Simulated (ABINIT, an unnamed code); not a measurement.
# MgO (Fm-3m): Bethe-Salpeter spectra with ABINIT, part 2 of 2

Wanted: excitons and ε₂ of MgO (Fm-3m).

ABINIT 10.8.3.22 (patched build) and the unnamed code; PBE and many-body steps on it, plane waves. Known limits of the many-body steps: not at the basis limit; coarse k mesh; bindings not settled in the k mesh.

So far. Step 9 (Dielectric constant by perturbation theory): The field response gives a mean ε∞ of 3.19, which the model screening below takes as its input. Step 11 (Empty states on the mesh, 6×6×6 mesh, 22 bands): On this mesh the gap is 5.046 eV.

### Step 12. Denser, shifted k mesh (6×6×6) (continued)

The ε₂ has structure finer than the step of the table below, so its rows give means over 0.25 eV, whole bins alone (the curve runs from 0 to 13 eV). Peaks (eV: height): BSE 6.400: 3.35, 7.300: 5.24, 9.400: 4.56, 11.900: 5.43; no electron-hole interaction 7.200: 0.944, 9.100: 1.57, 10.700: 3.67, 12.100: 3.73; Kohn-Sham, no shift 8.500: 3.65, 11.200: 5.80, 12.300: 3.66.

Mean over the three Cartesian directions of q; broadening 0.15 eV; transition window only. Limits: finite bands, cutoff and mesh; exciton not shown settled in the k mesh. Table of ε₂ by photon energy; means over each step:

```tsv
photon energy (eV)	BSE	no electron-hole interaction	Kohn-Sham, no shift
0.25	0.00157	7.5e-4	0.00142
0.50	0.00314	0.00142	0.00288
0.75	0.00475	0.00215	0.00437
1.00	0.00643	0.0029	0.00588
1.25	0.00820	0.00367	0.00750
1.50	0.0101	0.00448	0.00923
1.75	0.0121	0.00530	0.0111
2.00	0.0142	0.00617	0.0131
2.25	0.0166	0.00708	0.0154
2.50	0.0192	0.00807	0.0180
2.75	0.0222	0.00909	0.0210
3.00	0.0256	0.0102	0.0246
3.25	0.0296	0.0115	0.0290
3.50	0.0343	0.0128	0.0347
3.75	0.0399	0.0143	0.0424
4.00	0.0468	0.0160	0.0537
4.25	0.0555	0.0179	0.0729
4.50	0.0669	0.0201	0.115
4.75	0.0824	0.0226	0.257
5.00	0.105	0.0257	0.728
5.25	0.140	0.0294	0.595
5.50	0.203	0.0341	0.296
5.75	0.342	0.0403	0.399
6.00	0.822	0.0491	0.926
6.25	2.56	0.0627	1.06
6.50	2.36	0.0882	1.38
6.75	1.16	0.152	1.47
7.00	1.98	0.423	1.49
7.25	4.48	0.806	1.18
7.50	3.66	0.415	1.03
7.75	3.33	0.296	1.26
8.00	2.92	0.587	1.73
8.25	2.07	1.03	2.32
8.50	2.03	1.20	3.40
8.75	2.86	1.40	3.17
9.00	4.21	1.54	2.56
9.25	4.48	1.38	2.81
9.50	4.08	1.07	3.22
9.75	2.90	1.09	3.44
10.00	2.13	1.45	3.56
10.25	1.99	1.92	3.24
10.50	2.33	2.79	3.05
10.75	2.43	3.48	3.21
11.00	2.45	2.87	4.64
11.25	2.30	2.59	5.61
11.50	2.72	2.98	4.56
11.75	4.17	3.34	3.12
12.00	4.42	3.54	2.92
12.25	3.75	3.43	3.55
12.50	2.57	3.13	3.39
12.75	1.81	3.07	2.98
```

### Step 13. Empty states on the mesh, 8×8×8 mesh, 22 bands

This step: DFT, PBE, plane waves, norm-conserving pseudopotentials.

Contents of run.abi:

```
acell 3*1.0 Angstrom
rprim 
  -0.000000000000 2.097001392700 2.097001392700
  2.097001392700 -0.000000000000 2.097001392700
  2.097001392700 2.097001392700 -0.000000000000
ntypat 2
znucl 12 8
natom 2
typat 1 2
xred 
  0.000000000000 0.000000000000 0.000000000000
  0.500000000000 0.500000000000 0.500000000000
pp_dirpath "pseudos"
pseudos "Mg.upf, O.upf"
ecut 38
ngkpt 8 8 8
nshiftk 1
shiftk 0.11 0.21 0.31
kptopt 3
chksymbreak 0
iscf -2
irdden 1
istwfk *1
nband 22
nbdbuf 4
tolwfr 1e-09
nstep 60
prtvol 0
indata_prefix "in"
outdata_prefix "out"
tmpdata_prefix "tmp"
```

Run with:

```console
abinit run.abi > log
```

Hardware: 1 MPI rank of Arm Neoverse V2, shared host.

Numbers from this step:

| Quantity | Value |
| --- | --- |
| gap | 4.981 eV |
| k of the valence top | 0.0138, 0.0263, 0.0388 |
| k of the conduction bottom | 0.0138, 0.0263, 0.0388 |
| least direct gap | 4.981 eV |
| k points computed | 512 |
| lowest point of the top converged band, above the valence top | 24.83 eV |

On this mesh the gap is 4.981 eV.

### Step 14. Denser, shifted k mesh (8×8×8)

This step: Bethe-Salpeter equation on PBE with a scissors shift, plane waves, norm-conserving pseudopotentials.

Changes to run.abi since step 13:

```diff
@@ -20,10 +20,23 @@
 chksymbreak 0
-iscf -2
+istwfk *1
+occopt 1
+irdwfk 1
+optdriver 99
+bs_calctype 1
+mbpt_sciss 2.147 eV
+bs_loband 6
+nband 10
+bs_exchange_term 1
+bs_coulomb_term 21
+bs_coupling 0
+bs_algorithm 2
+bs_freq_mesh 0 13 0.1 eV
+zcut 0.15 eV
+ecuteps 3
+ecutwfn 19
+inclvkb 2
+mdf_epsinf 3.19
 irdden 1
-istwfk *1
-nband 22
-nbdbuf 4
-tolwfr 1e-09
-nstep 60
-prtvol 0
+bs_haydock_niter 300
+bs_haydock_tol -0.02 0
 indata_prefix "in"
```

Run with:

```console
abinit run.abi > log
```

Numbers from this step:

* direct gap of the transition levels: 7.128 eV
* transitions in the window: 3072
* Coulomb term of one mesh cell: 0.6066 eV

### Step 15. Negative scissors

Changes to run.abi since step 14:

```diff
@@ -15,6 +15,6 @@
 ecut 38
-ngkpt 8 8 8
+ngkpt 4 4 4
 nshiftk 1
-shiftk 0.11 0.21 0.31
-kptopt 3
+shiftk 0 0 0
+kptopt 1
 chksymbreak 0
@@ -25,3 +25,3 @@
 bs_calctype 1
-mbpt_sciss 2.147 eV
+mbpt_sciss -3.0 eV
 bs_loband 6
@@ -29,14 +29,11 @@
 bs_exchange_term 1
-bs_coulomb_term 21
+bs_coulomb_term 11
 bs_coupling 0
-bs_algorithm 2
-bs_freq_mesh 0 13 0.1 eV
+bs_algorithm 1
+bs_freq_mesh 0 5 0.05 eV
 zcut 0.15 eV
-ecuteps 3
+ecuteps 4
 ecutwfn 19
 inclvkb 2
-mdf_epsinf 3.19
-irdden 1
-bs_haydock_niter 300
-bs_haydock_tol -0.02 0
+irdscr 1
 indata_prefix "in"
```

Run with:

```console
abinit run.abi > log
```

The run ended normally, though the input holds a fault or crude settings.

The fault put into this input: negative scissors.

### Step 16. The runs together

```tsv
run	mesh	transitions	broadening (eV)	direct gap (eV)	lowest state (eV)	binding (eV)	mesh cell's term (eV)	tallest peak (eV)	height
excitons	4×4×4	384	0.15	7.042	5.815	1.227	1.219	8.20	15.1
triplet (no exchange term)	4×4×4	384	0.15	7.042	5.759	1.283	1.219	-	-
beyond Tamm-Dancoff	4×4×4	384	0.15	7.042	5.810	1.232	1.219	8.20	15.0
RPA with local fields (no direct term)	4×4×4	384	0.15	7.042	-	-	-	-	-
model screening	4×4×4	384	0.15	7.042	-	-	1.213	8.20	14.8
denser, shifted k mesh (6×6×6)	6×6×6	1296	0.15	7.193	-	-	0.809	11.90	5.43
denser, shifted k mesh (8×8×8)	8×8×8	3072	0.15	7.128	-	-	0.607	11.90	6.26
```

### Step 17. Results

```yaml
excitons: lowest state 5.815 eV (not settled in the k mesh)
triplet_no_exchange_term: lowest state 5.759 eV (not settled in the k mesh)
beyond_tamm_dancoff: lowest state 5.810 eV (not settled in the k mesh)
rpa_with_local_fields_no_direct_term: -
model_screening: tallest peak 8.2 eV
denser_shifted_k_mesh_6x6x6: tallest peak 11.9 eV
denser_shifted_k_mesh_8x8x8: tallest peak 11.9 eV
```

On the 4×4×4 mesh the lowest exciton lies at 5.815 eV, 1.227 eV below the direct gap; one cell of the mesh carries a screened Coulomb term of 1.22 eV, so this binding is not shown settled. Triplet (no exchange term), against «excitons (4×4×4)»: the lowest state moves by −0.056 eV (keys changed: bs_exchange_term and bs_freq_mesh). Triplets are dark. Beyond Tamm-Dancoff, against «excitons (4×4×4)»: the lowest state stays within 0.01 eV (keys changed: bs_coupling and bs_freq_mesh). RPA with local fields (no direct term), against «excitons (4×4×4)»: the curve's highest value lies at the end of the range, so no peak is compared. Model screening, against «excitons (4×4×4)»: the tallest peak stays (keys changed: bs_coulomb_term, bs_algorithm, irdscr, mdf_epsinf, irdden, bs_haydock_niter and bs_haydock_tol). Denser, shifted k mesh (6×6×6), against «model screening (4×4×4)»: the tallest peak goes from 8.20 eV to 11.90 eV (keys changed: ngkpt, shiftk, kptopt and ecuteps). Denser, shifted k mesh (8×8×8), against «denser, shifted k mesh (6×6×6)»: the tallest peak stays (keys changed: ngkpt). For «beyond Tamm-Dancoff» the program prints the energy to 0.01 eV alone, so further digits and smaller shifts mean nothing. A rigid shift treats all transitions alike. In the G0W0 table the openings from the upper filled bands to the empty bands at the same k run from +2.15 to +2.49 eV (median +2.49), where the shift is +2.15 eV, so peaks stand off by such differences. Lines within a few meV of each other can be one level split by numerical noise, or distinct levels. Screening is static and electronic alone, and only transitions inside the band window count. The 4×4×4 mesh is coarse for this cell, which bears on the long-range parts of exchange and screening.

[Paths, hosts, dates, memory and timing lines, banners, echoed tables and standing remarks are left out of the program output.]

[Logs are printed without paths, hosts, clocks, repeated set-up lines and the standing remarks that a program may print on its own settings, such as how far it seeks lower states.]

[Runs of the session that timed out or met a known fault of the program may be left out.]

[Hosts, paths, dates, database ids (printed as entryN), source tags and the programs' standing remarks are cut or masked in the printed files.]

[G0W0 gaps are taken among the corrected bands and points alone; a level outside them can change the order at an edge.]

[Where the unnamed code stands beside ABINIT at settings called matched, ABINIT's density can come from a denser mesh and the files from another edition; pairs whose starting gaps differed by over 0.03 eV were left out, so agreement reads better than it is.]
